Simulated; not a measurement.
## C (Fd-3m): Ni_C, q = 0

Aim: the structure, spin and electronic states of Ni_C in C (Fd-3m) with charge 0. The model is a cell of 128 host atoms with 1 C taken out and 1 Ni put in.

Program: an electronic-structure code. Level of theory: plane-wave PAW DFT, PBEsol; relaxation and single points of a defect supercell. Results are calculated unless marked as measured.

### Step 1. The structure

The cell holds 128 atoms: 127 C and 1 Ni. Cell: a = 10.052 Å, b = 10.052 Å, c = 10.052 Å, α = 60.0°, β = 60.0°, γ = 60.0°. It derives from C (space group Fd-3m). Nearest the centre at fractional (0.500, 0.500, 0.500): Ni85 at 0.00 Å, C86 at 1.54 Å, C54 at 1.54 Å, C78 at 1.54 Å, C84 at 1.54 Å, C53 at 2.51 Å, C55 at 2.51 Å, C83 at 2.51 Å.

Known beforehand: the electronic dielectric constant, 5.87, and the static one, 5.87, from a response run on this crystal (DFPT, PBEsol) at that run's own cell.

The cell's shortest repeat is 10.1 Å.

The run is spin-polarised, with the moment locked to 2 μB.

### Step 2. Geometry, PBEsol

Each atom starts 0.05 Å or so off its site in a random direction: a symmetric start keeps its symmetry, and would miss off-centre moves and Jahn–Teller distortions. Forces are taken at one point at (¼, ¼, ¼). The moment is locked at 2 μB to get this spin state; other moments, where tried, are runs of their own.

q0_M2.relax/input.yaml reads:

```yaml
crystal:
  lattice:
    - [0.0, 1.77688093, 1.77688093]
    - [1.77688093, 0.0, 1.77688093]
    - [1.77688093, 1.77688093, 0.0]
  atoms:
    - { symbol: C, position: [0.0, 0.0, 0.0] }
    - { symbol: C, position: [0.25, 0.25, 0.25] }
  supercell: [4, 4, 4]
  defects: [{ substitution: { at: 84, symbol: Ni } }]
basis:
  ecutwfc: 420
  xc_grid: 2
hamiltonian:
  xc: pbesol
  pseudopotentials: { kind: paw, paw: { folder: soft_1 }, xc_functional: pbe }
kpoints:
  mp_grid: { grid: [1, 1, 1], shift: [0.25, 0.25, 0.25] }
magnetization:
  spin_polarized: true
  initial_magnetization: 2
  spin_locking: { lock_magnetization: hard }
scf:
  occupations: { method: fixed }
  max_iter: 60
output:
  forces: true
  charged_corrections: { epsilon: 5.87, static_epsilon: 5.87 }
relax:
  f_tol: 0.02
  max_steps: 80
  random_displacement: { amplitude: 0.05, seed: 2069 }
checkpoint:
  write: "../q0_M2.relax.run"
  compress: false
  write_wavefunctions: true
  write_every: 100000
```

Launch:

```console
> dft run input.yaml --threads 4 --pin off --max-ram 7536MiB --backend cpu --events-out ev --progress --plain --runs-dir out
```

Numbers of over 12 decimals in the logs are rounded to 6 here.

The program printed:

```text
[... repeated set-up lines and file paths are left out, and long positions are rounded to six places ...]
Engine: dft, aarch64-unknown-linux-gnu
Pseudopotentials: kind: paw
Pseudopotential: C, paw, valence charge 4, recommended cutoff 420 eV (normal), soft_1/C.paw
Pseudopotential: Ni, paw, valence charge 18, recommended cutoff 420 eV (normal), soft_1/Ni.paw
Functional definition: PBEsol
  exchange = pbesol_x
  correlation = pbesol_c
Crystal: 128 atoms, lattice volume = 718.100 Å³
Basis set: ecut = 420 eV, 14163 PW (Γ), exchange–correlation on 144×144×144 points (8 copies of the dense FFT grid, shifted against one another)
Bands: 392, of which v1, the nominal top of the filled ones, is band 263 counted from 1 (262 counted from 0)
Symmetry: 1 space group operations
k-points: 1
Non-local potential: C, projectors of the file, l = 0: 2, l = 1: 2, l = 2: 1
Non-local potential: Ni, projectors of the file, l = 0: 3, l = 1: 2, l = 2: 3, l = 3: 1
PAW form: soft (Blöchl's): semilocal exchange-correlation on the pseudo side does not see the compensation charge
PAW frozen core: C, regenerated for the run's functional, and the local potential with it (the file was generated under x = pbe(κ = 0.804, μ = 0.219515), c = pbe(β = 0.066725))
PAW frozen core: Ni, regenerated for the run's functional, and the local potential with it (the file was generated under x = pbe(κ = 0.804, μ = 0.219515), c = pbe(β = 0.066725))
PAW one-centre angular grid: C, 110 points (default); XC on 64 Gauss nodes
PAW one-centre angular grid: Ni, 590 points (default); XC on 64 Gauss nodes
Initial density: superposition of atomic densities (chi_scale 0.1, normalization cell, long waves kept (reshape's long-wave potential 0.37 eV rms))
Starting moments: Σ|m| = 2 μB on 128 of 128 sites
Initial wavefunctions: pseudopotential atomic-orbital guess
Functional: x = pbesol(κ = 0.804, μ = 0.123457), c = pbesol(β = 0.046)
SCF iter   1: F=—  HF=-37158.155790 eV  |F-HF|=—  |Δ(HF+E_count)|=         —  Δρ=8.39e-2 (↑8.39e-2 ↓8.07e-2)  dr2=2.05e2  dr2_m=5.30e-2  M=2.000 μB ∫|m|=2.000 μB  β_m=0.30  ethr=3.10e-3  ⟨swp⟩=5.0  Hψ=2614  notcnv=0  defer=248
preconditioner: auto → Resta (q_TF=auto, 2.590 Å⁻¹)  ε∞=4.3  [insulator: Δε(μ)=0.103 eV  Ē_g=17.234 eV  n_scr=180 (ndim 8)  ℏωp=31.5 eV  f_vac=0.000  ε∞_Penn≈4.3]
spin=Collinear: Resta preconditioning applied to the charge; magnetization (m = ρ↑ − ρ↓) channel mixes plain (no charge-response kernel on spin).
SCF iter   2: F=—  HF=-37131.036539 eV  |F-HF|=—  |Δ(HF+E_count)|=    2.71e1  Δρ=6.16e-2 (↑5.40e-2 ↓6.16e-2)  dr2=6.12e1  dr2_m=8.30e-1  M=2.000 μB ∫|m|=2.013 μB  β_m=0.37  ethr=3.10e-3  ⟨swp⟩=4.0  Hψ=1363  notcnv=0  defer=251
SCF iter   3: F=—  HF=-37118.664999 eV  |F-HF|=—  |Δ(HF+E_count)|=    1.24e1  Δρ=3.86e-2 (↑3.86e-2 ↓3.61e-2)  dr2=3.07e1  dr2_m=1.63e-1  M=2.000 μB ∫|m|=2.016 μB  β_m=0.50  ethr=3.10e-3  ⟨swp⟩=4.5  Hψ=1210  notcnv=0  defer=251
SCF iter   4: F=—  HF=-37108.994804 eV  |F-HF|=—  |Δ(HF+E_count)|=    9.67e0  Δρ=1.27e-2 (↑1.03e-2 ↓1.27e-2)  dr2=2.37e0  dr2_m=2.00e-2  M=2.000 μB ∫|m|=2.086 μB  β_m=0.47  ethr=3.10e-3  ⟨swp⟩=3.0  Hψ=1337  notcnv=0  defer=251
SCF iter   5: F=—  HF=-37108.636129 eV  |F-HF|=—  |Δ(HF+E_count)|=   3.59e-1  Δρ=3.25e-3 (↑3.12e-3 ↓3.25e-3)  dr2=1.68e-1  dr2_m=2.75e-3  M=2.000 μB ∫|m|=2.097 μB  β_m=0.73  ethr=4.51e-4  ⟨swp⟩=3.0  Hψ=1070  notcnv=0  defer=254
SCF iter   6: F=—  HF=-37108.722652 eV  |F-HF|=—  |Δ(HF+E_count)|=   8.65e-2  Δρ=1.33e-3 (↑1.14e-3 ↓1.33e-3)  dr2=4.11e-2  dr2_m=2.47e-4  M=2.000 μB ∫|m|=2.098 μB  β_m=0.74  ethr=3.19e-5  ⟨swp⟩=3.5  Hψ=1074  notcnv=0  defer=254
SCF iter   7: F=—  HF=-37108.720044 eV  |F-HF|=—  |Δ(HF+E_count)|=   2.61e-3  Δρ=2.99e-4 (↑2.87e-4 ↓2.99e-4)  dr2=4.31e-3  dr2_m=8.59e-5  M=2.000 μB ∫|m|=2.097 μB  β_m=0.72  ethr=7.81e-6  ⟨swp⟩=3.0  Hψ=1201  notcnv=0  defer=254
SCF iter   8: F=—  HF=-37108.718736 eV  |F-HF|=—  |Δ(HF+E_count)|=   1.31e-3  Δρ=1.85e-4 (↑1.81e-4 ↓1.85e-4)  dr2=7.47e-4  dr2_m=2.72e-5  M=2.000 μB ∫|m|=2.098 μB  β_m=0.86  ethr=8.20e-7  ⟨swp⟩=2.5  Hψ=819  notcnv=0  defer=254
SCF iter   9: F=—  HF=-37108.718652 eV  |F-HF|=—  |Δ(HF+E_count)|=   8.38e-5  Δρ=5.76e-5 (↑5.14e-5 ↓5.76e-5)  dr2=6.74e-5  dr2_m=2.42e-6  M=2.000 μB ∫|m|=2.099 μB  β_m=0.86  ethr=1.42e-7  ⟨swp⟩=2.0  Hψ=1065  notcnv=0  defer=254
SCF iter  10: F=-37108.718636 eV  HF=-37108.718644 eV  |F-HF|=8.00e-6  |Δ(HF+E_count)|=   8.63e-6  Δρ=2.39e-5 (↑1.99e-5 ↓2.39e-5)  dr2=9.56e-6  dr2_m=6.99e-8  M=2.000 μB ∫|m|=2.100 μB  ethr=1.90e-9  ⟨swp⟩=3.0  Hψ=2272  notcnv=0
SCF 1 converged in 10 iterations: F = -37108.718636 eV  dr2 = 9.56e-6
  greatest PAW one-centre occupation: 1.002 electrons in one spin orbital (limit 2), on the Ni atom at site 84 (counted from 0), in its partial waves of l = 1
relax step   1: F+E_penalty+E_count = -37108.71863578 eV  Δ(F+E_penalty+E_count) = +0.000e0 eV  max|allowed force component| = 8.286e0 eV/Å  Δτ_max = 0.0000 Å  (10 SCF iters, dr2 threshold 1.00e-5 eV, accepted)
[... the SCF cycles and remarks between the steps are left out from here to the last step ...]
relax step   2: F+E_penalty+E_count = -37117.86083087 eV  Δ(F+E_penalty+E_count) = -9.142e0 eV  max|allowed force component| = 3.888e0 eV/Å  Δτ_max = 0.1155 Å  (6 SCF iters, dr2 threshold 1.00e-4 eV, accepted)
relax step   3: F+E_penalty+E_count = -37119.71466055 eV  Δ(F+E_penalty+E_count) = -1.854e0 eV  max|allowed force component| = 3.322e0 eV/Å  Δτ_max = 0.2000 Å  (8 SCF iters, dr2 threshold 1.00e-4 eV, accepted)
relax step   4: F+E_penalty+E_count = -37120.30367398 eV  Δ(F+E_penalty+E_count) = -5.890e-1 eV  max|allowed force component| = 6.637e-1 eV/Å  Δτ_max = 0.2000 Å  (9 SCF iters, dr2 threshold 1.00e-4 eV, accepted)
relax step   5: F+E_penalty+E_count = -37120.31120402 eV  Δ(F+E_penalty+E_count) = -7.530e-3 eV  max|allowed force component| = 6.676e-1 eV/Å  Δτ_max = 0.0583 Å  (7 SCF iters, dr2 threshold 2.75e-5 eV, accepted)
relax step   6: F+E_penalty+E_count = -37120.35673070 eV  Δ(F+E_penalty+E_count) = -4.553e-2 eV  max|allowed force component| = 6.074e-2 eV/Å  Δτ_max = 0.0250 Å  (6 SCF iters, dr2 threshold 2.79e-5 eV, accepted)
relax step   7: F+E_penalty+E_count = -37120.35698447 eV  Δ(F+E_penalty+E_count) = -2.538e-4 eV  max|allowed force component| = 3.750e-2 eV/Å  Δτ_max = 0.0017 Å  (7 SCF iters, accepted)
relax step   8: F+E_penalty+E_count = -37120.35652385 eV  Δ(F+E_penalty+E_count) = +4.606e-4 eV  max|allowed force component| = 6.117e-2 eV/Å  Δτ_max = 0.0063 Å  (7 SCF iters, rejected (line search))
relax step   9: F+E_penalty+E_count = -37120.35710402 eV  Δ(F+E_penalty+E_count) = -1.196e-4 eV  max|allowed force component| = 2.043e-2 eV/Å  Δτ_max = 0.0024 Å  (8 SCF iters, accepted)
SCF iter   1: F=—  HF=-37120.357896 eV  |F-HF|=—  |Δ(HF+E_count)|=         —  Δρ=2.20e-4 (↑2.20e-4 ↓8.39e-5)  dr2=3.90e-4  dr2_m=9.63e-5  M=2.000 μB ∫|m|=2.102 μB  β_m=0.30  ethr=2.76e-7  ⟨swp⟩=5.0  Hψ=1483  notcnv=0  defer=253
SCF iter   2: F=—  HF=-37120.357845 eV  |F-HF|=—  |Δ(HF+E_count)|=   5.14e-5  Δρ=1.04e-4 (↑1.04e-4 ↓6.09e-5)  dr2=4.92e-5  dr2_m=2.90e-5  M=2.000 μB ∫|m|=2.102 μB  β_m=0.40  ethr=7.42e-8  ⟨swp⟩=2.0  Hψ=812  notcnv=0  defer=242
SCF iter   3: F=—  HF=-37120.357160 eV  |F-HF|=—  |Δ(HF+E_count)|=   6.85e-4  Δρ=4.34e-5 (↑4.34e-5 ↓3.09e-5)  dr2=6.55e-6  dr2_m=5.94e-6  M=2.000 μB ∫|m|=2.102 μB  β_m=0.57  ethr=9.35e-9  ⟨swp⟩=2.0  Hψ=1068  notcnv=0  defer=242
SCF iter   4: F=—  HF=-37120.357162 eV  |F-HF|=—  |Δ(HF+E_count)|=   2.14e-6  Δρ=6.83e-6 (↑6.47e-6 ↓6.83e-6)  dr2=3.55e-7  dr2_m=1.54e-7  M=2.000 μB ∫|m|=2.102 μB  β_m=0.67  ethr=1.25e-9  ⟨swp⟩=2.5  Hψ=1069  notcnv=0  defer=242
SCF iter   5: F=—  HF=-37120.357163 eV  |F-HF|=—  |Δ(HF+E_count)|=   2.80e-7  Δρ=1.07e-5 (↑8.27e-6 ↓1.07e-5)  dr2=1.66e-6  dr2_m=5.97e-8  M=2.000 μB ∫|m|=2.102 μB  β_m=0.67  ethr=1.90e-11  ⟨swp⟩=5.0  Hψ=2162  notcnv=0
SCF iter   6: F=—  HF=-37120.357163 eV  |F-HF|=—  |Δ(HF+E_count)|=   1.41e-7  Δρ=4.30e-6 (↑3.85e-6 ↓4.30e-6)  dr2=2.75e-7  dr2_m=2.61e-8  M=2.000 μB ∫|m|=2.102 μB  β_m=0.64  ethr=6.75e-11  ⟨swp⟩=3.0  Hψ=1123  notcnv=0  defer=242
SCF iter   7: F=-37120.357163 eV  HF=-37120.357163 eV  |F-HF|=1.05e-8  |Δ(HF+E_count)|=   2.15e-8  Δρ=1.12e-6 (↑1.12e-6 ↓6.83e-7)  dr2=1.43e-8  dr2_m=2.53e-9  M=2.000 μB ∫|m|=2.102 μB  ethr=1.90e-11  ⟨swp⟩=4.0  Hψ=1899  notcnv=0
SCF 10 converged in 7 iterations: F = -37120.357163 eV  dr2 = 1.43e-8
relax step  10: F+E_penalty+E_count = -37120.35716250 eV  Δ(F+E_penalty+E_count) = -5.848e-5 eV  max|allowed force component| = 1.280e-2 eV/Å  Δτ_max = 0.0018 Å  (7 SCF iters, accepted)
NSCF: frozen V_eff on 1 k-points
the band table was solved once a step of the walk had ended and its energy, with any forces and stress, was formed, with the checks that follow a solve (3581 applications of the Hamiltonian). They found nothing against the state; [...]
SCF converged after 7 iterations
Stability checked in part: among states of this total moment the steps that led to this state did not find it unstable. No probe was made; neither looks for a lower state of another moment (fixed_total_moment; see scf.lower_state_search)
Magnetization: 2.0000 μB (264.0000 up, 262.0000 down)
Absolute magnetization: 2.1052 μB (∫|ρ↑−ρ↓|, with the PAW one-centre terms)
Spin contamination: 0.0037 ħ² per cell (⟨S²⟩ above its minimum at these occupations)
Per-site moments (μB) at R_I (Å): [(-5.233717114385288e-5, 0.634360), (0.000378494, 0.634208), (-6.49071786877772e-6, 0.634114), [... 125 left out ...]
Free energy (F): -37120.357163 eV
Harris-Foulkes:  -37120.357163 eV  (|F-HF|=1.05e-8)
Internal energy: -37120.357163 eV  (E = F + TS)
E sigma→0 (E₀):  -37120.357163 eV
Fermi energy:    15.476562 (↑ 15.476562, ↓ 13.349971) eV
--- Per-component energies (eV) ---
  E_band       = 1984.181118
  E_kinetic    = 11816.703412
  E_local      = -11497.070130  (includes V_loc(G=0)·N_el)
  E_nonlocal   = 2809.569898
  E_hartree    = 4040.073473
  E_xc         = -6149.025191
  E_vxc        = -7625.186693  (∫ρ·V_xc dr)
  E_paw        = -13831.355022  (= ΣΔE_a)
  E_vpaw       = -1599.979819  (= ΣTr[D̂ρ^β])
  E_aug_tail   = 0.003497  (compensation charges beyond the density's cutoff)
  E_ewald      = -24312.134150
  E_core_change = 2.877051  (= ΣΔE_core)
  E_smearing   = -0.000000  (= −TS)
  E_closure    = -0.000000  (closes the sum)
  Σ components = -37120.357163   (vs F -37120.357163, Δ=0.00e0)
--- Forces (eV/Å), atoms counted from 1 ---
  atom   1  C     -0.00033946     0.00023832    -0.00002650
  atom   2  C     -0.00015190    -0.00046418     0.00046637
  [... 50 atoms left out ...]
  atom  53  C      0.00059049     0.00071945     0.00184185
  atom  54  C     -0.00237156    -0.01280499     0.00107345
  atom  55  C     -0.00077499     0.00234052     0.00157766
  [... 5 atoms left out ...]
  atom  61  C     -0.00086739    -0.00043250     0.00000626
  [... 16 atoms left out ...]
  atom  78  C     -0.00905238     0.00901875     0.00392781
  atom  79  C      0.00190785    -0.00064187     0.00069661
  [... 4 atoms left out ...]
  atom  84  C      0.00639193     0.00222358    -0.00992745
  atom  85  Ni     0.01230111     0.00291992     0.00378967
  atom  86  C     -0.00859597     0.00111931    -0.00002843
  atom  87  C      0.00042540    -0.00020877     0.00143601
  [... 41 atoms left out ...]
  max |Σ_I F_I| component: 5.51e-5 eV/Å
--- Band table (eV) ---
  k-point 0 ↑: bands = ["-89.6102", "-50.2562", "-50.2218", "-50.1247", [... 384 left out ...] "24.6462", "24.6575", "24.6780", "24.7062"]
  k-point 0 ↓: bands = ["-88.9157", "-49.7761", "-49.5408", "-49.2471", [... 384 left out ...] "24.6585", "24.6704", "24.6865", "24.7246"]
--- Relaxed structure (10 steps of the walk, 9 accepted, 0 SCFs on fresh bases) ---
  F+E_penalty+E_count = -37120.35716250 eV   max|allowed force component| = 1.280e-2 eV/Å
  atoms:
    - { symbol: C, position: [-0.000141, -0.000345, 0.000517] }
    - { symbol: C, position: [0.062465, 0.062081, 0.063128] }
    [... 50 atoms left out ...]
    - { symbol: C, position: [0.245623, 0.499618, 0.502148] }
    - { symbol: C, position: [0.284633, 0.567343, 0.575662] }
    - { symbol: C, position: [0.244444, 0.500038, 0.754829] }
    [... 5 atoms left out ...]
    - { symbol: C, position: [0.247751, 0.750507, 0.501787] }
    [... 16 atoms left out ...]
    - { symbol: C, position: [0.567580, 0.291696, 0.568505] }
    - { symbol: C, position: [0.499032, 0.249169, 0.751280] }
    [... 4 atoms left out ...]
    - { symbol: C, position: [0.575028, 0.567625, 0.284882] }
    - { symbol: Ni, position: [0.497875, 0.506717, 0.498145] }
    - { symbol: C, position: [0.572143, 0.572198, 0.572867] }
    - { symbol: C, position: [0.500535, 0.501303, 0.752924] }
    [... 41 atoms left out ...]
```

Wall time 6.7 min (4 threads of Arm Neoverse V1, shared host); peak memory 3.4 GiB; 26 min of CPU time.

Relaxation path:

```
step  energy less that of the first step (eV)  largest force component (eV/Å)
   1                                   0.0000                          8.2858
   2                                  -9.1422                          3.8879
   3                                 -10.9960                          3.3223
   4                                 -11.5850                          0.6637
   5                                 -11.5926                          0.6676
   6                                 -11.6381                          0.0607
   7                                 -11.6383                          0.0375
   8                                 -11.6379                          0.0612
   9                                 -11.6385                          0.0204
  10                                 -11.6385                          0.0128
```

Relaxation step 8 was tried and not accepted.

The atoms that moved most (Å, from the sites as typed, ahead of the random displacement, the mean shift of all atoms taken out):

```
atom      dx      dy      dz  length
 C86   0.140   0.140   0.140   0.242
 C84  -0.162  -0.110   0.128   0.234
 C54   0.126  -0.107  -0.161   0.231
 C78  -0.108   0.076  -0.110   0.171
Ni85   0.032  -0.031   0.035   0.057
C115  -0.037  -0.008   0.033   0.050
 C55   0.032  -0.008  -0.037   0.050
 C93   0.029   0.016   0.029   0.043
```

The largest force component ends at 0.0128 eV/Å, within the tolerance of 0.02 eV/Å. The energy fell by 11.64 eV, counted from the randomly displaced start.

Neighbours of Ni85 at the end:

```
atom  distance (Å)
 C54         1.752
 C84         1.753
 C86         1.761
 C78         1.765
 C91         2.482
 C61         2.483
 C93         2.506
C117         2.545
 C87         2.547
 C83         2.550
 C53         2.552
C115         2.561
C109         2.564
 C55         2.564
 C79         2.567
 C77         2.591
```

(Part 1 of 2 ends here.)

[Logs are printed without paths, hosts, clocks, repeated set-up lines and the standing remarks that a program may print on its own settings, such as how far it seeks lower states.]

[Hosts, paths, dates, database ids (printed as entryN), source tags and the programs' standing remarks are cut or masked in the printed files.]

[A defect's name tells the site on which it was built; relaxed atoms can leave that site.]

[For some hosts the program warned that the k-mesh of the response run may be too coarse for force constants and the static dielectric constant; such warnings are not shown here.]
